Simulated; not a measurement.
# An extra electron or hole in a frame of Mg2+ BF4- in dimethyl sulfoxide and 1,3-dioxolane from 400 K (73 atoms)

Does an extra electron or hole in a frame of Mg2+ BF4- in dimethyl sulfoxide and 1,3-dioxolane from 400 K (73 atoms) stay spread out, or do the atoms trap it?

Main program and level: unnamed code; Kohn-Sham DFT, PBE+D4, PAW (set soft_2), plane waves.

### Step 1. The structure

The cell holds 73 atoms: 11 C, 6 O, 30 H, 4 S, 4 B, 16 F and 2 Mg. Its edges and angles: a = 9.474 Å, b = 9.474 Å, c = 9.474 Å, α = 90.0°, β = 90.0°, γ = 90.0°. 4 dimethyl sulfoxide, 1 1,3-dioxolane, 2 Mg2+, 4 BF4- placed at random, at 1.53 g/cm³; overlaps pushed apart, then 10 ps at 550 K with stiff harmonic cages for PF6 and BF4 with UFF radii; divalent ions of Li, Roberts, Chakravorty and Merz (J. Chem. Theory Comput. 9, 2733 (2013)); MMFF94 bonds, angles, torsions, charges and radii (Halgren, J. Comput. Chem. 17, 490 (1996)) in harmonic and 12-6 forms; charges of ions scaled by 0.8. Snapshot after 30 ps at 400 K and fixed volume.

Limits known from the start: The network of contacts between molecules at the start is that of the classical potential that made the cell, and needn't be the one that DFT or experiment would give. Only the Γ point is sampled, in a cell whose shortest periodic width is 9 Å. The liquid is relaxed first, so the results are those of a frozen frame at zero temperature.

### Step 2. Single point at the start

The forces at the start show how far the geometry lies from a minimum of this functional.

Contents of input.yaml:

```yaml
crystal:
  lattice:
    - [9.47375, 0.0, 0.0]
    - [0.0, 9.47375, 0.0]
    - [0.0, 0.0, 9.47375]
  atoms:
    - { symbol: C, position: [0.11961, 0.61783, 0.52324] }
    - { symbol: C, position: [0.23285, 0.60421, 0.41256] }
    - { symbol: O, position: [0.15609, 0.52964, 0.30984] }
    - { symbol: C, position: [0.03186, 0.61303, 0.31013] }
    - { symbol: O, position: [0.00472, 0.67245, 0.44936] }
    - { symbol: H, position: [0.13875, 0.68596, 0.61063] }
    - { symbol: H, position: [0.07071, 0.51726, 0.56139] }
    - { symbol: H, position: [0.31551, 0.54055, 0.45997] }
    - { symbol: H, position: [0.28071, 0.70285, 0.36758] }
    - { symbol: H, position: [0.04164, 0.697, 0.22998] }
    - { symbol: H, position: [0.9465, 0.53788, 0.2903] }
    - { symbol: C, position: [0.75724, 0.79172, 0.11967] }
    - { symbol: S, position: [0.79812, 0.71075, 0.95016] }
    - { symbol: C, position: [0.8636, 0.86309, 0.86896] }
    - { symbol: O, position: [0.65876, 0.67216, 0.88703] }
    - { symbol: H, position: [0.70473, 0.71378, 0.18009] }
    - { symbol: H, position: [0.85611, 0.82298, 0.16458] }
    - { symbol: H, position: [0.68765, 0.88062, 0.09418] }
    - { symbol: H, position: [0.78776, 0.95118, 0.85978] }
    - { symbol: H, position: [0.96225, 0.89307, 0.91129] }
    - { symbol: H, position: [0.89316, 0.82658, 0.76238] }
    - { symbol: C, position: [0.04184, 0.05039, 0.51286] }
    - { symbol: S, position: [0.2106, 0.15027, 0.4816] }
    - { symbol: C, position: [0.20577, 0.22971, 0.65898] }
    - { symbol: O, position: [0.17416, 0.26754, 0.37791] }
    - { symbol: H, position: [0.05416, 0.97239, 0.59218] }
    - { symbol: H, position: [0.96118, 0.13281, 0.56005] }
    - { symbol: H, position: [0.00438, 0.99195, 0.42236] }
    - { symbol: H, position: [0.21347, 0.34157, 0.65614] }
    - { symbol: H, position: [0.10288, 0.21476, 0.7001] }
    - { symbol: H, position: [0.29108, 0.17488, 0.72733] }
    - { symbol: C, position: [0.57221, 0.17786, 0.61768] }
    - { symbol: S, position: [0.51656, 0.35893, 0.5968] }
    - { symbol: C, position: [0.69354, 0.41712, 0.53316] }
    - { symbol: O, position: [0.48705, 0.40954, 0.74329] }
    - { symbol: H, position: [0.52362, 0.1137, 0.53211] }
    - { symbol: H, position: [0.69274, 0.16789, 0.62555] }
    - { symbol: H, position: [0.54279, 0.13805, 0.725] }
    - { symbol: H, position: [0.67954, 0.53307, 0.51782] }
    - { symbol: H, position: [0.77855, 0.41096, 0.61887] }
    - { symbol: H, position: [0.73986, 0.36586, 0.43386] }
    - { symbol: C, position: [0.39385, 0.99221, 0.2038] }
    - { symbol: S, position: [0.34866, 0.06813, 0.03296] }
    - { symbol: C, position: [0.52799, 0.13282, 0.99964] }
    - { symbol: O, position: [0.2496, 0.19028, 0.06715] }
    - { symbol: H, position: [0.46752, 0.06934, 0.26674] }
    - { symbol: H, position: [0.29797, 0.96755, 0.25977] }
    - { symbol: H, position: [0.44647, 0.89504, 0.16019] }
    - { symbol: H, position: [0.514, 0.21504, 0.91851] }
    - { symbol: H, position: [0.57904, 0.17524, 0.09403] }
    - { symbol: H, position: [0.58553, 0.04897, 0.95038] }
    - { symbol: B, position: [0.44678, 0.80867, 0.64748] }
    - { symbol: F, position: [0.33608, 0.84599, 0.54996] }
    - { symbol: F, position: [0.45945, 0.66566, 0.6771] }
    - { symbol: F, position: [0.41078, 0.8503, 0.78786] }
    - { symbol: F, position: [0.58739, 0.84544, 0.59884] }
    - { symbol: B, position: [0.49999, 0.49135, 0.17995] }
    - { symbol: F, position: [0.59537, 0.50936, 0.28676] }
    - { symbol: F, position: [0.54513, 0.48542, 0.03801] }
    - { symbol: F, position: [0.39542, 0.59456, 0.14667] }
    - { symbol: F, position: [0.40659, 0.37203, 0.20744] }
    - { symbol: B, position: [0.88787, 0.25513, 0.11492] }
    - { symbol: F, position: [0.88682, 0.14606, 0.00276] }
    - { symbol: F, position: [0.80881, 0.3684, 0.06653] }
    - { symbol: F, position: [0.0282, 0.27807, 0.15228] }
    - { symbol: F, position: [0.81509, 0.20903, 0.23118] }
    - { symbol: B, position: [0.13573, 0.58137, 0.91501] }
    - { symbol: F, position: [0.12347, 0.71901, 0.95657] }
    - { symbol: F, position: [0.13171, 0.50276, 0.04283] }
    - { symbol: F, position: [0.28076, 0.56759, 0.87127] }
    - { symbol: F, position: [0.05656, 0.54574, 0.80308] }
    - { symbol: Mg, position: [0.49134, 0.57547, 0.85416] }
    - { symbol: Mg, position: [0.20859, 0.36163, 0.20369] }
kpoints:
  mp_grid: { grid: [1, 1, 1] }
hamiltonian:
  xc: pbe
  dispersion: d4
scf:
  occupations: { method: fixed }
output:
  forces: true
```

On the command line:

```console
dft run input.yaml --threads 4 --pin off --max-ram 8192MiB --backend cpu --events-out ev --progress --plain --runs-dir out
```

Numbers of over 12 decimals in the logs are rounded to 6 here.

The log of the run:

```text
Engine: dft, aarch64-unknown-linux-gnu
Pseudopotentials: kind: paw
Pseudopotential: C, paw, valence charge 4, recommended cutoff 420 eV (normal), C.paw
Pseudopotential: O, paw, valence charge 6, recommended cutoff 420 eV (normal), O.paw
Pseudopotential: H, paw, valence charge 1, recommended cutoff 420 eV (normal), H.paw
Pseudopotential: S, paw, valence charge 6, recommended cutoff 420 eV (normal), S.paw
Pseudopotential: B, paw, valence charge 3, recommended cutoff 420 eV (normal), B.paw
Pseudopotential: F, paw, valence charge 7, recommended cutoff 420 eV (normal), F.paw
Pseudopotential: Mg, paw, valence charge 10, recommended cutoff 420 eV (normal), Mg.paw
[... 5 lines on functional and potentials left out ...]
Crystal: 73 atoms, lattice volume = 850.287 Å³
Basis set: ecut = 420 eV, 16663 PW (Γ), exchange–correlation on 128×128×128 points (8 copies of the dense FFT grid, shifted against one another)
Bands: 212, of which v1, the nominal top of the filled ones, is band 139 counted from 1 (138 counted from 0)
Symmetry: 1 space group operations
Space group: P1 (ITA 1), of the structure as read, at distance tolerance 9.5e-5 Å
k-points: 1
[... 15 lines on functional and potentials left out ...]
Initial density: superposition of atomic densities (neutral atoms: chi_scale 0, normalization atom), corrected by the library's trained network
Initial wavefunctions: pseudopotential atomic-orbital guess
Functional: x = pbe(κ = 0.804, μ = 0.219515), c = pbe(β = 0.066725)
SCF iter   1: F=—  HF=-27676.720541 eV  |F-HF|=—  |Δ(HF+E_count)|=         —  Δρ=6.33e-3  dr2=4.93e-1  ethr=1.77e-3  ⟨swp⟩=5.0  Hψ=694  notcnv=0  defer=71
preconditioner: auto → Resta (q_TF=auto, 2.264 Å⁻¹)  ε∞=2.5  [insulator: Δε(μ)=4.772 eV  Ē_g=16.260 eV  n_scr=170 (ndim 8)  ℏωp=20.1 eV  f_vac=0.259  ε∞_Penn≈2.5]
SCF iter   2: F=—  HF=-27676.602199 eV  |F-HF|=—  |Δ(HF+E_count)|=   1.18e-1  Δρ=3.38e-3  dr2=9.50e-2  ethr=1.77e-4  ⟨swp⟩=3.0  Hψ=337  notcnv=0  defer=71
SCF iter   3: F=—  HF=-27676.585306 eV  |F-HF|=—  |Δ(HF+E_count)|=   1.69e-2  Δρ=1.43e-3  dr2=3.16e-2  ethr=3.42e-5  ⟨swp⟩=3.0  Hψ=261  notcnv=0  defer=37
automatic band count: iteration 3 solves 178 bands in place of 212: the levels show a gap, and the empty bands left out lie too high to hold charge; the band table lists the bands solved (type scf.n_extra_bands for more)
SCF iter   4: F=—  HF=-27676.577562 eV  |F-HF|=—  |Δ(HF+E_count)|=   7.74e-3  Δρ=5.54e-4  dr2=3.65e-3  ethr=1.14e-5  ⟨swp⟩=3.0  Hψ=260  notcnv=0  defer=37
SCF iter   5: F=—  HF=-27676.576789 eV  |F-HF|=—  |Δ(HF+E_count)|=   7.73e-4  Δρ=2.83e-4  dr2=6.86e-4  ethr=1.31e-6  ⟨swp⟩=2.0  Hψ=319  notcnv=0  defer=37
SCF iter   6: F=—  HF=-27676.576721 eV  |F-HF|=—  |Δ(HF+E_count)|=   6.76e-5  Δρ=1.20e-4  dr2=1.10e-4  ethr=2.47e-7  ⟨swp⟩=2.0  Hψ=263  notcnv=0  defer=37
SCF iter   7: F=—  HF=-27676.576718 eV  |F-HF|=—  |Δ(HF+E_count)|=   2.90e-6  Δρ=3.40e-5  dr2=9.89e-6  ethr=3.96e-8  ⟨swp⟩=2.0  Hψ=263  notcnv=0  defer=37
SCF iter   8: F=—  HF=-27676.577783 eV  |F-HF|=—  |Δ(HF+E_count)|=   1.07e-3  Δρ=1.45e-5  dr2=1.56e-6  ethr=3.56e-9  ⟨swp⟩=2.0  Hψ=317  notcnv=0  defer=37
SCF iter   9: F=—  HF=-27676.577784 eV  |F-HF|=—  |Δ(HF+E_count)|=   1.85e-7  Δρ=6.37e-6  dr2=2.90e-7  ethr=5.60e-10  ⟨swp⟩=2.0  Hψ=263  notcnv=0  defer=37
SCF iter  10: F=-27676.577784 eV  HF=-27676.577784 eV  |F-HF|=8.71e-9  |Δ(HF+E_count)|=   2.14e-8  Δρ=1.91e-6  dr2=3.14e-8  ethr=3.60e-11  ⟨swp⟩=5.0  Hψ=587  notcnv=0
SCF 1 converged in 10 iterations: F = -27676.577784 eV  dr2 = 3.14e-8
  greatest PAW one-centre occupation: 1.000 electrons in one spin orbital (limit 2), on the Mg atom at site 72 (counted from 0), in its partial waves of l = 0
SCF converged after 10 iterations
Free energy (F): -27676.577784 eV
Harris-Foulkes:  -27676.577784 eV  (|F-HF|=8.71e-9)
Internal energy: -27676.577784 eV  (E = F + TS)
E sigma→0 (E₀):  -27676.577784 eV
Fermi energy:    0.052272 eV
--- Per-component energies (eV) ---
  E_band       = -2909.897716
  E_kinetic    = 6577.414985
  E_local      = -31974.638230  (includes V_loc(G=0)·N_el)
  E_nonlocal   = 2162.714382
  E_hartree    = 12781.815518
  E_xc         = -3089.682348
  E_vxc        = -3776.361545  (∫ρ·V_xc dr)
  E_paw        = -8574.981044  (= ΣΔE_a)
  E_vpaw       = -1462.664457  (= ΣTr[D̂ρ^β])
  E_aug_tail   = 0.008011  (compensation charges beyond the density's cutoff)
  E_ewald      = -5554.997516
  E_disp       = -4.231542  (pairwise vdW)
  E_smearing   = -0.000000  (= −TS)
  E_closure    = 0.000000  (closes the sum)
  Σ components = -27676.577784   (vs F -27676.577784, Δ=0.00e0)
--- Forces (eV/Å), atoms counted from 1 ---
  atom   1  C     -0.55106085    -0.36298599     0.91033965
  atom   2  C      1.41652682    -0.04263202     1.63995816
  atom   3  O     -0.40703378     1.32401476     0.37774479
  atom   4  C     -2.26073826    -0.23857524    -0.67611775
  atom   5  O     -0.24691304     0.72620789    -2.58809791
  atom   6  H      0.52571557     0.45813701     0.71582833
  atom   7  H      1.55155194    -0.12810051     0.14290035
  atom   8  H      0.54423260    -0.39160399    -0.39756452
  atom   9  H     -0.60985938    -0.53900284     0.50421727
  atom  10  H     -0.08664622    -0.04520674     0.16993986
  atom  11  H     -0.30222183     0.17387234    -0.57200832
  atom  12  C     -0.37285316     0.35273694    -1.62010092
  atom  13  S      1.33609341    -0.58734367     1.63763306
  atom  14  C     -0.99181839     0.25090211    -2.23277283
[...]
atom  72  Mg    -0.97849855     0.14594470     0.89649639
  atom  73  Mg    -0.63584189    -0.62814055    -1.72092004
  max |Σ_I F_I| component: 1.28e-4 eV/Å
```

It took 5.3 s on 4 threads of Arm Neoverse V1, shared host; peak memory 0.87 GiB; 20 s of CPU time.

The r.m.s. force at the start is 0.94 eV/Å.

### Step 3. Relaxation

The atoms are relaxed in the fixed cell, aiming at the force tolerance of the input.

Contents of input.yaml:

```yaml
crystal:
  lattice:
    - [9.47375, 0.0, 0.0]
    - [0.0, 9.47375, 0.0]
    - [0.0, 0.0, 9.47375]
  atoms:
    [... the 73 atom lines of step 2 ...]
kpoints:
  mp_grid: { grid: [1, 1, 1] }
hamiltonian:
  xc: pbe
  dispersion: d4
scf:
  occupations: { method: fixed }
output:
  forces: true
relax:
  f_tol: 0.06
  max_steps: 150
```

The log of the run:

```text
[...]
Crystal: 73 atoms, lattice volume = 850.287 Å³
Basis set: ecut = 420 eV, 16663 PW (Γ), exchange–correlation on 128×128×128 points (8 copies of the dense FFT grid, shifted against one another)
Bands: 212, of which v1, the nominal top of the filled ones, is band 139 counted from 1 (138 counted from 0)
Symmetry: 1 space group operations
[...]
k-points: 1
[...]
SCF iter   1: F=—  HF=-27676.720541 eV  |F-HF|=—  |Δ(HF+E_count)|=         —  Δρ=6.33e-3  dr2=4.93e-1  ethr=1.77e-3  ⟨swp⟩=5.0  Hψ=694  notcnv=0  defer=71
[...]
SCF iter   7: F=-27676.577781 eV  HF=-27676.577782 eV  |F-HF|=1.74e-6  |Δ(HF+E_count)|=   5.99e-6  Δρ=3.44e-5  dr2=1.01e-5  ethr=3.24e-8  ⟨swp⟩=2.0  Hψ=583  notcnv=0
SCF 1 converged in 7 iterations: F = -27676.577781 eV  dr2 = 1.01e-5
[...]
relax step   1: F+E_penalty+E_count = -27676.57778052 eV  Δ(F+E_penalty+E_count) = +0.000e0 eV  max|allowed force component| = 2.588e0 eV/Å  Δτ_max = 0.0000 Å  (7 SCF iters, dr2 threshold 9.00e-5 eV, accepted)
[... from here on, the SCF cycles and remarks between the steps are left out ...]
relax step   2: F+E_penalty+E_count = -27680.27458763 eV  Δ(F+E_penalty+E_count) = -3.697e0 eV  max|allowed force component| = 1.552e0 eV/Å  Δτ_max = 0.1945 Å  (7 SCF iters, dr2 threshold 1.00e-4 eV, accepted)
relax step   3: F+E_penalty+E_count = -27681.30324697 eV  Δ(F+E_penalty+E_count) = -1.029e0 eV  max|allowed force component| = 8.682e-1 eV/Å  Δτ_max = 0.1932 Å  (6 SCF iters, dr2 threshold 1.00e-4 eV, accepted)
relax step   4: F+E_penalty+E_count = -27681.69969109 eV  Δ(F+E_penalty+E_count) = -3.964e-1 eV  max|allowed force component| = 4.064e-1 eV/Å  Δτ_max = 0.1944 Å  (6 SCF iters, dr2 threshold 1.00e-4 eV, accepted)
relax step   5: F+E_penalty+E_count = -27681.90270610 eV  Δ(F+E_penalty+E_count) = -2.030e-1 eV  max|allowed force component| = 2.057e-1 eV/Å  Δτ_max = 0.1933 Å  (6 SCF iters, dr2 threshold 3.62e-5 eV, accepted)
relax step   6: F+E_penalty+E_count = -27682.04681292 eV  Δ(F+E_penalty+E_count) = -1.441e-1 eV  max|allowed force component| = 3.029e-1 eV/Å  Δτ_max = 0.1943 Å  (7 SCF iters, dr2 threshold 9.27e-6 eV, accepted)
relax step   7: F+E_penalty+E_count = -27682.14941684 eV  Δ(F+E_penalty+E_count) = -1.026e-1 eV  max|allowed force component| = 3.524e-1 eV/Å  Δτ_max = 0.1931 Å  (6 SCF iters, dr2 threshold 2.35e-5 eV, accepted)
relax step   8: F+E_penalty+E_count = -27682.22467241 eV  Δ(F+E_penalty+E_count) = -7.526e-2 eV  max|allowed force component| = 3.517e-1 eV/Å  Δτ_max = 0.1912 Å  (6 SCF iters, dr2 threshold 1.00e-4 eV, accepted)
relax step   9: F+E_penalty+E_count = -27682.27700906 eV  Δ(F+E_penalty+E_count) = -5.234e-2 eV  max|allowed force component| = 4.306e-1 eV/Å  Δτ_max = 0.1943 Å  (6 SCF iters, dr2 threshold 1.00e-4 eV, accepted)
relax step  10: F+E_penalty+E_count = -27682.31571057 eV  Δ(F+E_penalty+E_count) = -3.870e-2 eV  max|allowed force component| = 4.466e-1 eV/Å  Δτ_max = 0.1930 Å  (6 SCF iters, dr2 threshold 1.00e-4 eV, accepted)
relax step  11: F+E_penalty+E_count = -27682.34813682 eV  Δ(F+E_penalty+E_count) = -3.243e-2 eV  max|allowed force component| = 3.507e-1 eV/Å  Δτ_max = 0.1304 Å  (6 SCF iters, dr2 threshold 1.00e-4 eV, accepted)
relax step  12: F+E_penalty+E_count = -27682.38233615 eV  Δ(F+E_penalty+E_count) = -3.420e-2 eV  max|allowed force component| = 2.723e-1 eV/Å  Δτ_max = 0.1952 Å  (6 SCF iters, dr2 threshold 7.59e-5 eV, accepted)
relax step  13: F+E_penalty+E_count = -27682.40694549 eV  Δ(F+E_penalty+E_count) = -2.461e-2 eV  max|allowed force component| = 3.302e-1 eV/Å  Δτ_max = 0.1951 Å  (6 SCF iters, dr2 threshold 4.47e-5 eV, accepted)
relax step  14: F+E_penalty+E_count = -27682.43649549 eV  Δ(F+E_penalty+E_count) = -2.955e-2 eV  max|allowed force component| = 3.390e-1 eV/Å  Δτ_max = 0.1951 Å  (6 SCF iters, dr2 threshold 6.57e-5 eV, accepted)
relax step  15: F+E_penalty+E_count = -27682.46750341 eV  Δ(F+E_penalty+E_count) = -3.101e-2 eV  max|allowed force component| = 3.946e-1 eV/Å  Δτ_max = 0.1967 Å  (6 SCF iters, dr2 threshold 1.00e-4 eV, accepted)
relax step  16: F+E_penalty+E_count = -27682.49816032 eV  Δ(F+E_penalty+E_count) = -3.066e-2 eV  max|allowed force component| = 4.645e-1 eV/Å  Δτ_max = 0.1951 Å  (6 SCF iters, dr2 threshold 1.00e-4 eV, accepted)
relax step  17: F+E_penalty+E_count = -27682.52466860 eV  Δ(F+E_penalty+E_count) = -2.651e-2 eV  max|allowed force component| = 5.619e-1 eV/Å  Δτ_max = 0.1919 Å  (6 SCF iters, dr2 threshold 1.00e-4 eV, accepted)
relax step  18: F+E_penalty+E_count = -27682.55353417 eV  Δ(F+E_penalty+E_count) = -2.887e-2 eV  max|allowed force component| = 5.745e-1 eV/Å  Δτ_max = 0.1928 Å  (5 SCF iters, dr2 threshold 1.00e-4 eV, accepted)
relax step  19: F+E_penalty+E_count = -27682.58147954 eV  Δ(F+E_penalty+E_count) = -2.795e-2 eV  max|allowed force component| = 4.778e-1 eV/Å  Δτ_max = 0.1949 Å  (5 SCF iters, dr2 threshold 1.00e-4 eV, accepted)
relax step  20: F+E_penalty+E_count = -27682.60911919 eV  Δ(F+E_penalty+E_count) = -2.764e-2 eV  max|allowed force component| = 3.474e-1 eV/Å  Δτ_max = 0.1928 Å  (6 SCF iters, dr2 threshold 1.00e-4 eV, accepted)
relax step  21: F+E_penalty+E_count = -27682.63074385 eV  Δ(F+E_penalty+E_count) = -2.162e-2 eV  max|allowed force component| = 2.793e-1 eV/Å  Δτ_max = 0.1953 Å  (6 SCF iters, dr2 threshold 6.38e-5 eV, accepted)
relax step  22: F+E_penalty+E_count = -27682.64291497 eV  Δ(F+E_penalty+E_count) = -1.217e-2 eV  max|allowed force component| = 1.829e-1 eV/Å  Δτ_max = 0.0800 Å  (6 SCF iters, dr2 threshold 4.12e-5 eV, accepted)
relax step  23: F+E_penalty+E_count = -27682.65209416 eV  Δ(F+E_penalty+E_count) = -9.179e-3 eV  max|allowed force component| = 1.140e-1 eV/Å  Δτ_max = 0.0656 Å  (6 SCF iters, dr2 threshold 1.43e-5 eV, accepted)
relax step  24: F+E_penalty+E_count = -27682.65701143 eV  Δ(F+E_penalty+E_count) = -4.917e-3 eV  max|allowed force component| = 6.471e-2 eV/Å  Δτ_max = 0.0526 Å  (6 SCF iters, dr2 threshold 5.05e-6 eV, accepted)
relax step  25: F+E_penalty+E_count = -27682.66032585 eV  Δ(F+E_penalty+E_count) = -3.314e-3 eV  max|allowed force component| = 7.964e-2 eV/Å  Δτ_max = 0.0535 Å  (9 SCF iters, accepted)
relax step  26: F+E_penalty+E_count = -27682.66280390 eV  Δ(F+E_penalty+E_count) = -2.478e-3 eV  max|allowed force component| = 4.588e-2 eV/Å  Δτ_max = 0.0690 Å  (9 SCF iters, accepted)
relax step  27: F+E_penalty+E_count = -27682.66435239 eV  Δ(F+E_penalty+E_count) = -1.548e-3 eV  max|allowed force component| = 3.954e-2 eV/Å  Δτ_max = 0.0630 Å  (8 SCF iters, accepted)
SCF converged after 8 iterations
Free energy (F): -27682.664352 eV
[...]
Internal energy: -27682.664352 eV  (E = F + TS)
E sigma→0 (E₀):  -27682.664352 eV
Fermi energy:    -0.131038 eV
[...]
--- Forces (eV/Å), atoms counted from 1 ---
  atom   1  C     -0.01055031     0.02573683    -0.00479460
  atom   2  C      0.00723196    -0.01382358    -0.00296226
  atom   3  O     -0.00780438     0.00054002     0.00865993
  atom   4  C      0.00347110     0.00638737     0.00347617
  atom   5  O      0.00733389    -0.01162936     0.00437836
  atom   6  H     -0.00094373    -0.00487832    -0.00009302
  atom   7  H      0.00114683    -0.00169093     0.00196986
  atom   8  H      0.00031121     0.00041811    -0.00037663
  atom   9  H      0.00137836     0.00052286     0.00060180
  atom  10  H      0.00074057     0.00173040    -0.00548656
  atom  11  H     -0.00744015    -0.00155083     0.00071009
  atom  12  C      0.00554165     0.00243677    -0.00531709
  atom  13  S     -0.00926114     0.00025764    -0.00078653
  atom  14  C     -0.00590065    -0.00097938     0.00237389
[...]
atom  72  Mg    -0.00053921     0.00081034     0.00235185
  atom  73  Mg     0.00615911     0.00510630    -0.01548017
  max |Σ_I F_I| component: 1.14e-4 eV/Å
--- Relaxed structure (27 steps of the walk, 27 accepted, 0 SCFs on fresh bases) ---
  F+E_penalty+E_count = -27682.66435239 eV   max|allowed force component| = 3.954e-2 eV/Å
  atoms:
    - { symbol: C, position: [0.129450, 0.694235, 0.510017] }
    - { symbol: C, position: [0.219002, 0.573274, 0.455759] }
    - { symbol: O, position: [0.140969, 0.527378, 0.331509] }
    - { symbol: C, position: [0.045514, 0.640801, 0.292940] }
[...]
- { symbol: Mg, position: [0.180407, 0.338576, 0.216154] }
```

Wall time 2.1 min (4 threads); peak memory 0.87 GiB.

The relaxation converged after 27 steps, 6.09 eV below its start, with a largest force component of 0.040 eV/Å.

(Continued in part 2 of 4.)

[Logs are printed without paths, hosts, clocks, repeated set-up lines and the standing remarks that a program may print on its own settings, such as how far it seeks lower states.]

[Hosts, paths, dates, database ids (printed as entryN), source tags and the programs' standing remarks are cut or masked in the printed files.]

[The MMFF94 radii named for the starting cell were scaled by 0.96; in molecules described by MMFF94, hydrogen bound to N, O or S took a small fixed 12-6 site in their place.]
